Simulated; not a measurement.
# Carriers in Ta2O5, part 2 of 4

Aim: where do the bands of Ta2O5 have their extrema, how heavy are electrons and holes, and what Seebeck coefficient follows?

DFT PBEsol, scalar-relativistic, plane waves, PAW; PAW set soft_1.

So far, gap on the ground-state mesh (eV): step 2 (a first look on a coarse mesh) 2.53.

## 3. Relaxing the structure, k-mesh 6×6×4

Gaps and masses hang on the geometry, which is therefore relaxed at this level first.

Contents of input.yaml:

```yaml
crystal:
  lattice:
    - [3.4007806779, 0.0, 0.0]
    - [-0.0080609508, 3.8602487442, 0.0]
    - [-0.6998625593, -0.108290223, 8.1817118196]
  atoms:
    - { symbol: Ta, position: [0.907262, 0.008562, 0.980151] }
    - { symbol: Ta, position: [0.511287, 0.996231, 0.538261] }
    - { symbol: O, position: [0.992122, 0.506614, 0.958132] }
    - { symbol: O, position: [0.493677, 0.493482, 0.54791] }
    - { symbol: O, position: [0.472474, 0.00858, 0.101431] }
    - { symbol: O, position: [0.982889, 0.986187, 0.430121] }
    - { symbol: O, position: [0.580289, 0.000344, 0.773994] }
kpoints:
  mp_grid: { grid: [6, 6, 4] }
hamiltonian:
  xc: pbesol
  pseudopotentials: { kind: paw, paw: { folder: soft_1 }, xc_functional: pbe }
scf:
  occupations: { method: gaussian, width: 0.02 }
output:
  forces: true
  stress: true
  eigenvalues: true
basis:
  ecutwfc: 600.0
relax:
  adjacent_minimum: "off"
  f_tol: 0.005
  max_steps: 80
  cell: { stress_tol: 0.05 }
```

Run with:

```console
> dft run input.yaml --threads 4 --pin off --max-ram 16384MiB --backend cpu --events-out ev --progress --plain --runs-dir out
```

Numbers of over 12 decimals in the logs are rounded to 6 here.

What it wrote:

```text
[...]
Crystal: 7 atoms, lattice volume = 107.408 Å³
Basis set: ecut = 600 eV, 3593 PW (Γ), exchange–correlation on 60×64×144 points (8 copies of the dense FFT grid, shifted against one another)
Bands: 35, of which v1, the nominal top of the filled ones, is band 28 counted from 1 (27 counted from 0)
Symmetry: 1 space group operations
[...]
k-points: 76 of 144 (time reversal used)
[...]
SCF iter   1: F=—  HF=-22426.171671 eV  |F-HF|=—  |Δ(HF+E_count)|=         —  Δρ=5.91e-2  dr2=3.80e0  ethr=3.10e-3  ⟨swp⟩=5.9  Hψ=10297  notcnv=0
[...]
SCF iter  12: F=-22425.311745 eV  HF=-22425.311745 eV  |F-HF|=7.40e-9  |Δ(HF+E_count)|=   4.82e-8  Δρ=1.76e-6  dr2=6.13e-9  ethr=1.79e-10  ⟨swp⟩=3.3  Hψ=10342  notcnv=0
SCF 1 converged in 12 iterations: F = -22425.311745 eV  dr2 = 6.13e-9
[...]
relax step   1: F+E_penalty+E_count = -22425.31174482 eV  Δ(F+E_penalty+E_count) = +0.000e0 eV  max|allowed force component| = 4.288e-1 eV/Å  Δτ_max = 0.0000 Å  P = -5.435 GPa  Ω = 107.408 Å³  (12 SCF iters, dr2 threshold 1.00e-7 eV, accepted)
Crystal: 7 atoms, lattice volume = 102.554 Å³
Basis set: ecut = 600 eV, 3435 PW (Γ), exchange–correlation on 60×64×144 points (8 copies of the dense FFT grid, shifted against one another)
[...]
iter 1 solved again at ethr=1.44e-4 eV; its pass at ethr=3.10e-3 eV (dr2=8.07e-2 eV) is discarded
[...]
SCF iter   9: F=-22425.380168 eV  HF=-22425.380168 eV  |F-HF|=8.12e-8  |Δ(HF+E_count)|=   1.06e-7  Δρ=7.68e-6  dr2=6.55e-8  ethr=1.25e-9  ⟨swp⟩=5.6  Hψ=9766  notcnv=0
SCF 2 converged in 9 iterations: F = -22425.380168 eV  dr2 = 6.55e-8
relax step   2: F+E_penalty+E_count = -22425.38016782 eV  Δ(F+E_penalty+E_count) = -6.842e-2 eV  max|allowed force component| = 1.215e-1 eV/Å  Δτ_max = 0.0925 Å  P = +0.643 GPa  Ω = 102.554 Å³  energy of the carried Pulay correction = +3.547e-4 eV  (9 SCF iters, dr2 threshold 7.00e-7 eV, accepted)
Crystal: 7 atoms, lattice volume = 101.472 Å³
Basis set: ecut = 600 eV, 3409 PW (Γ), exchange–correlation on 60×64×144 points (8 copies of the dense FFT grid, shifted against one another)
[...]
SCF iter   7: F=-22425.390930 eV  HF=-22425.390930 eV  |F-HF|=1.91e-7  |Δ(HF+E_count)|=   2.29e-6  Δρ=1.24e-5  dr2=2.16e-7  ethr=1.25e-9  ⟨swp⟩=6.7  Hψ=11141  notcnv=0
SCF 3 converged in 7 iterations: F = -22425.390930 eV  dr2 = 2.16e-7
relax step   3: F+E_penalty+E_count = -22425.39093012 eV  Δ(F+E_penalty+E_count) = -1.076e-2 eV  max|allowed force component| = 6.936e-2 eV/Å  Δτ_max = 0.0358 Å  P = +0.420 GPa  Ω = 101.472 Å³  energy of the carried Pulay correction = +4.360e-4 eV  (7 SCF iters, dr2 threshold 7.00e-7 eV, accepted)
[... from here on, the SCF cycles and remarks between the steps are left out ...]
relax step   4: F+E_penalty+E_count = -22425.45170650 eV  Δ(F+E_penalty+E_count) = -6.078e-2 eV  max|allowed force component| = 3.276e-1 eV/Å  Δτ_max = 0.1143 Å  P = +0.155 GPa  Ω = 98.427 Å³  energy of the carried Pulay correction = +6.694e-4 eV  (9 SCF iters, dr2 threshold 7.00e-7 eV, accepted)
relax step   5: F+E_penalty+E_count = -22425.63761610 eV  Δ(F+E_penalty+E_count) = -1.859e-1 eV  max|allowed force component| = 1.039e0 eV/Å  Δτ_max = 0.1243 Å  P = +1.325 GPa  Ω = 95.251 Å³  energy of the carried Pulay correction = +9.204e-4 eV  (9 SCF iters, dr2 threshold 7.00e-7 eV, accepted)
relax step   6: F+E_penalty+E_count = -22426.06219900 eV  Δ(F+E_penalty+E_count) = -4.246e-1 eV  max|allowed force component| = 1.189e0 eV/Å  Δτ_max = 0.1342 Å  P = +0.277 GPa  Ω = 94.524 Å³  energy of the carried Pulay correction = +9.790e-4 eV  (9 SCF iters, dr2 threshold 7.00e-7 eV, accepted)
relax step   7: F+E_penalty+E_count = -22426.04222976 eV  Δ(F+E_penalty+E_count) = +1.997e-2 eV  max|allowed force component| = 1.968e0 eV/Å  Δτ_max = 0.1223 Å  P = +10.757 GPa  Ω = 90.505 Å³  energy of the carried Pulay correction = +1.311e-3 eV  (9 SCF iters, dr2 threshold 7.00e-7 eV, rejected (line search))
relax step   8: F+E_penalty+E_count = -22426.24583405 eV  Δ(F+E_penalty+E_count) = -1.836e-1 eV  max|allowed force component| = 6.249e-1 eV/Å  Δτ_max = 0.0720 Å  P = -0.898 GPa  Ω = 94.876 Å³  energy of the carried Pulay correction = +9.505e-4 eV  (13 SCF iters, accepted)
relax step   9: F+E_penalty+E_count = -22426.36597166 eV  Δ(F+E_penalty+E_count) = -1.201e-1 eV  max|allowed force component| = 4.495e-1 eV/Å  Δτ_max = 0.0955 Å  P = +1.292 GPa  Ω = 94.123 Å³  energy of the carried Pulay correction = +1.011e-3 eV  (7 SCF iters, dr2 threshold 7.00e-7 eV, accepted)
relax step  10: F+E_penalty+E_count = -22426.43372056 eV  Δ(F+E_penalty+E_count) = -6.775e-2 eV  max|allowed force component| = 4.090e-1 eV/Å  Δτ_max = 0.1500 Å  P = -0.634 GPa  Ω = 95.648 Å³  energy of the carried Pulay correction = +8.886e-4 eV  (8 SCF iters, dr2 threshold 7.00e-7 eV, accepted)
relax step  11: F+E_penalty+E_count = -22426.41630769 eV  Δ(F+E_penalty+E_count) = +1.741e-2 eV  max|allowed force component| = 5.879e-1 eV/Å  Δτ_max = 0.1074 Å  P = -1.448 GPa  Ω = 96.662 Å³  energy of the carried Pulay correction = +8.080e-4 eV  (8 SCF iters, dr2 threshold 7.00e-7 eV, rejected (line search))
relax step  12: F+E_penalty+E_count = -22426.46213302 eV  Δ(F+E_penalty+E_count) = -2.841e-2 eV  max|allowed force component| = 9.763e-2 eV/Å  Δτ_max = 0.0572 Å  P = -0.204 GPa  Ω = 95.797 Å³  energy of the carried Pulay correction = +8.767e-4 eV  (13 SCF iters, accepted)
relax step  13: F+E_penalty+E_count = -22426.48218314 eV  Δ(F+E_penalty+E_count) = -2.005e-2 eV  max|allowed force component| = 6.273e-2 eV/Å  Δτ_max = 0.1000 Å  P = -0.041 GPa  Ω = 96.127 Å³  energy of the carried Pulay correction = +8.504e-4 eV  (7 SCF iters, dr2 threshold 5.96e-7 eV, accepted)
relax step  14: F+E_penalty+E_count = -22426.49119322 eV  Δ(F+E_penalty+E_count) = -9.010e-3 eV  max|allowed force component| = 2.418e-2 eV/Å  Δτ_max = 0.0921 Å  P = -0.038 GPa  Ω = 96.297 Å³  energy of the carried Pulay correction = +8.369e-4 eV  (7 SCF iters, dr2 threshold 5.42e-7 eV, accepted)
relax step  15: F+E_penalty+E_count = -22426.48355021 eV  Δ(F+E_penalty+E_count) = +7.643e-3 eV  max|allowed force component| = 5.082e-1 eV/Å  Δτ_max = 0.0257 Å  P = -0.543 GPa  Ω = 96.564 Å³  energy of the carried Pulay correction = +8.157e-4 eV  (8 SCF iters, dr2 threshold 8.42e-8 eV, rejected (line search))
relax step  16: F+E_penalty+E_count = -22426.49202081 eV  Δ(F+E_penalty+E_count) = -8.276e-4 eV  max|allowed force component| = 1.414e-2 eV/Å  Δτ_max = 0.0193 Å  P = +0.036 GPa  Ω = 96.278 Å³  energy of the carried Pulay correction = +8.384e-4 eV  (11 SCF iters, accepted)
relax step  17: F+E_penalty+E_count = -22426.49225737 eV  Δ(F+E_penalty+E_count) = -2.366e-4 eV  max|allowed force component| = 1.183e-2 eV/Å  Δτ_max = 0.0171 Å  P = -0.077 GPa  Ω = 96.334 Å³  energy of the carried Pulay correction = +8.340e-4 eV  (7 SCF iters, dr2 threshold 8.76e-8 eV, accepted)
relax step  18: F+E_penalty+E_count = -22426.45435236 eV  Δ(F+E_penalty+E_count) = +3.791e-2 eV  max|allowed force component| = 6.465e-1 eV/Å  Δτ_max = 0.1467 Å  P = +1.015 GPa  Ω = 96.477 Å³  energy of the carried Pulay correction = +8.226e-4 eV  (8 SCF iters, dr2 threshold 2.70e-7 eV, rejected (line search))
relax step  19: F+E_penalty+E_count = -22426.47223289 eV  Δ(F+E_penalty+E_count) = +2.002e-2 eV  max|allowed force component| = 1.223e-1 eV/Å  Δτ_max = 0.0345 Å  P = +2.570 GPa  Ω = 95.421 Å³  energy of the carried Pulay correction = +9.068e-4 eV  (13 SCF iters, rejected (line search))
relax step  20: F+E_penalty+E_count = -22426.49286695 eV  Δ(F+E_penalty+E_count) = -6.096e-4 eV  max|allowed force component| = 4.998e-3 eV/Å  Δτ_max = 0.0245 Å  P = +0.012 GPa  Ω = 96.341 Å³  energy of the carried Pulay correction = +8.334e-4 eV  (12 SCF iters, accepted)
relax step  21: F+E_penalty+E_count = -22426.49284038 eV  Δ(F+E_penalty+E_count) = +2.656e-5 eV  max|allowed force component| = 1.076e-2 eV/Å  Δτ_max = 0.0205 Å  P = +0.063 GPa  Ω = 96.356 Å³  energy of the carried Pulay correction = +8.322e-4 eV  (7 SCF iters, dr2 threshold 1.28e-8 eV, rejected (line search))
relax step  22: F+E_penalty+E_count = -22426.49295849 eV  Δ(F+E_penalty+E_count) = -9.155e-5 eV  max|allowed force component| = 2.985e-3 eV/Å  Δτ_max = 0.0102 Å  P = +0.007 GPa  Ω = 96.354 Å³  energy of the carried Pulay correction = +8.323e-4 eV  (10 SCF iters, accepted)
relax step  23: F+E_penalty+E_count = -22426.49296597 eV  Δ(F+E_penalty+E_count) = -7.472e-6 eV  max|allowed force component| = 1.636e-2 eV/Å  Δτ_max = 0.0106 Å  P = -0.017 GPa  Ω = 96.381 Å³  energy of the carried Pulay correction = +8.302e-4 eV  (9 SCF iters, accepted)
relax step  24: F+E_penalty+E_count = -22426.49298464 eV  Δ(F+E_penalty+E_count) = -1.868e-5 eV  max|allowed force component| = 1.667e-3 eV/Å  Δτ_max = 0.0029 Å  P = +0.001 GPa  Ω = 96.367 Å³  energy of the carried Pulay correction = +8.313e-4 eV  (6 SCF iters, dr2 threshold 1.67e-8 eV, accepted)
Basis set: ecut = 600 eV, 3217 PW (Γ), exchange–correlation on 64×64×120 points (8 copies of the dense FFT grid, shifted against one another)
[...]
SCF iter   6: F=-22426.493065 eV  HF=-22426.493065 eV  |F-HF|=2.18e-11  |Δ(HF+E_count)|=  5.64e-10  Δρ=2.37e-7  dr2=4.95e-11  ethr=1.00e-12  ⟨swp⟩=4.6  Hψ=8850  notcnv=0
SCF 25 converged in 6 iterations: F = -22426.493065 eV  dr2 = 4.95e-11
relax step  25: F+E_penalty+E_count = -22426.49306502 eV  Δ(F+E_penalty+E_count) = -8.038e-5 eV  max|allowed force component| = 1.566e-3 eV/Å  Δτ_max = 0.0000 Å  P = +0.002 GPa  Ω = 96.367 Å³  stress off target by 8.90e-3 GPa  SCF on the basis re-selected at this cell (its energy is not comparable with the rows above)  (6 SCF iters)
basis re-selected at this cell: Δ(F+E_penalty+E_count) = -8.038e-5 eV, ΔP = +0.000 GPa vs the last step (what re-selecting the basis moved, of the pressure what is left beyond the Pulay correction that the steps carried, after the strain that the cell walked since its last selection, with what the two solves' SCF thresholds leave and, on support functions, any second-order correction that the steps lacked; it is no measure of the basis error at this ecutwfc). The dense FFT grid was sized anew with the basis: this SCF ran on 32×32×60 points, the steps before it on 30×32×72, so part of this shift can come from that change (see relax.cell in the input reference). [rest of the remark cut]
SCF converged after 6 iterations
Free energy (F): -22426.493065 eV
[...]
Internal energy: -22426.493065 eV  (E = F + TS)
E sigma→0 (E₀):  -22426.493065 eV
Fermi energy:    8.047629 eV
[...]
--- Forces (eV/Å), atoms counted from 1 ---
  atom   1  Ta     0.00043172    -0.00035275     0.00072660
  atom   2  Ta     0.00016667     0.00005588    -0.00156578
  atom   3  O      0.00006532     0.00027599    -0.00049552
  atom   4  O     -0.00016116     0.00010369     0.00030587
  atom   5  O     -0.00040767    -0.00015206     0.00078133
  atom   6  O      0.00016868     0.00012992     0.00061966
  atom   7  O     -0.00026330    -0.00006025    -0.00037273
  max |Σ_I F_I| component: 5.82e-7 eV/Å
--- Stress (GPa, compression-positive) ---
        0.008823       0.000708      -0.000546
        0.000708      -0.001271       0.000093
       -0.000546       0.000093      -0.003044
  P = ⅓ Tr σ = 0.0015 GPa (0.015 kbar)
--- Band table (eV; the first three rows and the last of 76) ---
  k-point 0: bands = [... 24 lower, 6.0150, 6.1224, 6.2873, 6.3405, 9.2351, 9.6082, 9.8304, 11.2862, ... 3 higher]
  k-point 1: bands = [... 24 lower, 6.0118, 6.0181, 6.2327, 6.2618, 9.1948, 9.6547, 9.7860, 11.2150, ... 3 higher]
  k-point 2: bands = [... 24 lower, 6.0159, 6.0221, 6.1278, 6.1766, 9.1596, 9.6973, 9.7480, 11.1370, ... 3 higher]
  k-point 75: bands = [... 24 lower, 4.9804, 6.3132, 6.8194, 6.9355, 10.2058, 12.0008, 12.5711, 13.1737, ... 3 higher]
--- Relaxed structure (24 steps of the walk, 18 accepted, 1 SCFs on fresh bases) ---
  F+E_penalty+E_count = -22426.49306502 eV   max|allowed force component| = 1.566e-3 eV/Å   (the final SCF, on the basis selected at the relaxed cell)
  cell:  # Å, volume = 96.3675 Å³
    - [3.828598, 0.00496459, -0.274924]
    - [-0.00343968, 3.865157, 0.022361]
    - [-1.449484, -0.063437, 6.615863]
  atoms:
    - { symbol: Ta, position: [0.851888, 0.016924, 1.053819] }
    - { symbol: Ta, position: [0.559526, 0.983098, 0.469050] }
    - { symbol: O, position: [0.855200, 0.505081, 1.060526] }
    - { symbol: O, position: [0.556239, 0.494912, 0.462335] }
    - { symbol: O, position: [0.390828, 0.000904273, 0.131693] }
    - { symbol: O, position: [1.020589, 0.999084, 0.391146] }
    - { symbol: O, position: [0.705731, -4.1923679041464684e-6, 0.761430] }
```

Run time: 6.7 min. Hardware: 4 threads of Arm Neoverse V1, shared host; peak memory 0.8 GiB; 27 min of CPU time.

Step by step (22 of 25):

```
step  energy less that of the first step (eV)  largest force component (eV/Å)  pressure (GPa)  volume (Å³)
   1                                   0.0000                          0.4288           -5.44       107.41
   2                                  -0.0684                          0.1215            0.64       102.55
   3                                  -0.0792                          0.0694            0.42       101.47
   4                                  -0.1400                          0.3276            0.15        98.43
   6                                  -0.7505                          1.1888            0.28        94.52
   7                                  -0.7305                          1.9684           10.76        90.51
   8                                  -0.9341                          0.6249           -0.90        94.88
   9                                  -1.0542                          0.4495            1.29        94.12
  10                                  -1.1220                          0.4090           -0.63        95.65
  11                                  -1.1046                          0.5879           -1.45        96.66
  12                                  -1.1504                          0.0976           -0.20        95.80
  14                                  -1.1794                          0.0242           -0.04        96.30
  15                                  -1.1718                          0.5082           -0.54        96.56
  16                                  -1.1803                          0.0141            0.04        96.28
  17                                  -1.1805                          0.0118           -0.08        96.33
  18                                  -1.1426                          0.6465            1.01        96.48
  19                                  -1.1605                          0.1223            2.57        95.42
  20                                  -1.1811                          0.0050            0.01        96.34
  22                                  -1.1812                          0.0030            0.01        96.35
  23                                  -1.1812                          0.0164           -0.02        96.38
  24                                  -1.1812                          0.0017            0.00        96.37
 25*                                  -1.1813                          0.0016            0.00        96.37
```

Relaxation steps marked * repeat the geometry before them on a plane-wave basis chosen anew for their cell, so energy and pressure can jump there. Other such steps can lie between the rows shown. Relaxation steps 7, 11, 15, 18, 19, 21 were tried and not accepted.

| cell as run | before | after | change |
| --- | --- | --- | --- |
| a (Å) | 3.401 | 3.838 | +12.9 % |
| b (Å) | 3.860 | 3.865 | +0.1 % |
| c (Å) | 8.212 | 6.773 | -17.5 % |
| α (°) | 90.75 | 90.20 | -0.6 % |
| β (°) | 94.89 | 106.47 | +12.2 % |
| γ (°) | 90.12 | 90.00 | -0.1 % |
| volume (Å³/atom) | 15.34 | 13.77 | -10.3 % |

The atoms that moved most (Å, as changes of fractional coordinates times the final cell):

```
atom      dx      dy      dz  length
  O3  -0.673  -0.013   0.715   0.982
  O4   0.364   0.011  -0.583   0.687
 Ta1  -0.319   0.027   0.503   0.596
 Ta2   0.285  -0.046  -0.471   0.553
  O7   0.498   0.000  -0.118   0.512
  O5  -0.356  -0.032   0.222   0.421
  O6   0.201   0.053  -0.268   0.339
```

Final coordinates:

```cif
data_structure
_symmetry_space_group_name_H-M 'P 1'
_symmetry_Int_Tables_number 1
_cell_length_a 3.8385
_cell_length_b 3.8652
_cell_length_c 6.7731
_cell_angle_alpha 90.202
_cell_angle_beta 106.465
_cell_angle_gamma 90.000
_cell_volume 96.37
loop_
_atom_site_label
_atom_site_type_symbol
_atom_site_fract_x
_atom_site_fract_y
_atom_site_fract_z
_atom_site_occupancy
Ta1 Ta 0.85189 0.01692 0.05382 1
Ta2 Ta 0.55953 0.98310 0.46905 1
O3 O 0.85520 0.50508 0.06053 1
O4 O 0.55624 0.49491 0.46234 1
O5 O 0.39083 0.00090 0.13169 1
O6 O 0.02059 0.99908 0.39115 1
O7 O 0.70573 0.00000 0.76143 1
```

Numbers from this step:

```
free energy                         : -22426.4931 eV
pressure                            : 0.001503 GPa
energy per atom                     : -3203.7847 eV
volume per atom                     : 13.77 Å³/atom
VBM k                               : -0.5, -0.5, 0
CBM k                               : 0, 0, -0.5
gap on the ground-state mesh        : 2.224 eV
direct gap on the ground-state mesh : 2.895 eV
```

The relaxation ends with a largest force component of 0.0016 eV/Å and a pressure of 0.00 GPa.

## 4. Relaxation, k-mesh 6×6×6

This relaxation starts from the cell in which the run before ended, with a plane-wave basis chosen for that cell.

input.yaml, the sections that differ from step 3:

```yaml
crystal:
  lattice:
    - [3.8285977581, 0.0049645907, -0.2749239383]
    - [-0.0034396758, 3.8651568242, 0.0223612381]
    - [-1.4494843227, -0.0634369509, 6.6158634937]
  atoms:
    - { symbol: Ta, position: [0.8518878955, 0.0169240413, 1.0538192534] }
    - { symbol: Ta, position: [0.559525857, 0.9830984408, 0.4690498782] }
    - { symbol: O, position: [0.8552001712, 0.5050814003, 1.0605263501] }
    - { symbol: O, position: [0.5562392175, 0.4949116267, 0.4623351601] }
    - { symbol: O, position: [0.3908275644, 0.0009042732, 0.131693137] }
    - { symbol: O, position: [1.0205887101, 0.99908441, 0.3911460111] }
    - { symbol: O, position: [0.7057305843, -4.1924e-06, 0.7614302101] }
kpoints:
  mp_grid: { grid: [6, 6, 6] }
# hamiltonian, scf, output, basis, relax: as in step 3
```

What it wrote:

```text
[...]
Crystal: 7 atoms, lattice volume = 96.367 Å³
Basis set: ecut = 600 eV, 3217 PW (Γ), exchange–correlation on 64×64×120 points (8 copies of the dense FFT grid, shifted against one another)
Bands: 35, of which v1, the nominal top of the filled ones, is band 28 counted from 1 (27 counted from 0)
Symmetry: 1 space group operations
[...]
k-points: 112 of 216 (time reversal used)
[...]
atoms:
    - { symbol: Ta, position: [0.851888, 0.016924, 1.0538192534] }
    - { symbol: Ta, position: [0.559526, 0.9830984408, 0.4690498782] }
    - { symbol: O, position: [0.8552001712, 0.5050814003, 1.060526] }
    - { symbol: O, position: [0.556239, 0.494912, 0.462335] }
    - { symbol: O, position: [0.3908275644, 0.000904273, 0.131693137] }
    - { symbol: O, position: [1.0205887101, 0.999084, 0.3911460111] }
    - { symbol: O, position: [0.705731, -4.192399999998486e-6, 0.761430] }
[key lines of the parts left out:]
SCF converged after 7 iterations
Free energy (F): -22426.493084 eV
Fermi energy:    8.047629 eV
P = ⅓ Tr σ = 0.0014 GPa (0.014 kbar)
```

It took 42 s on 4 threads; peak memory 0.78 GiB.

Little changed from the start: no atom moved by 0.005 Å and no cell edge by 0.1 %.

Numbers from this step:

* pressure: 0.001425 GPa

[end of part 2 of 4]

[Launcher and loader lines and one remark on files are left out of these logs.]

[Logs are printed without paths, hosts, clocks, repeated set-up lines and the standing remarks that a program may print on its own settings, such as how far it seeks lower states.]

[Hosts, paths, dates, database ids (printed as entryN), source tags and the programs' standing remarks are cut or masked in the printed files.]
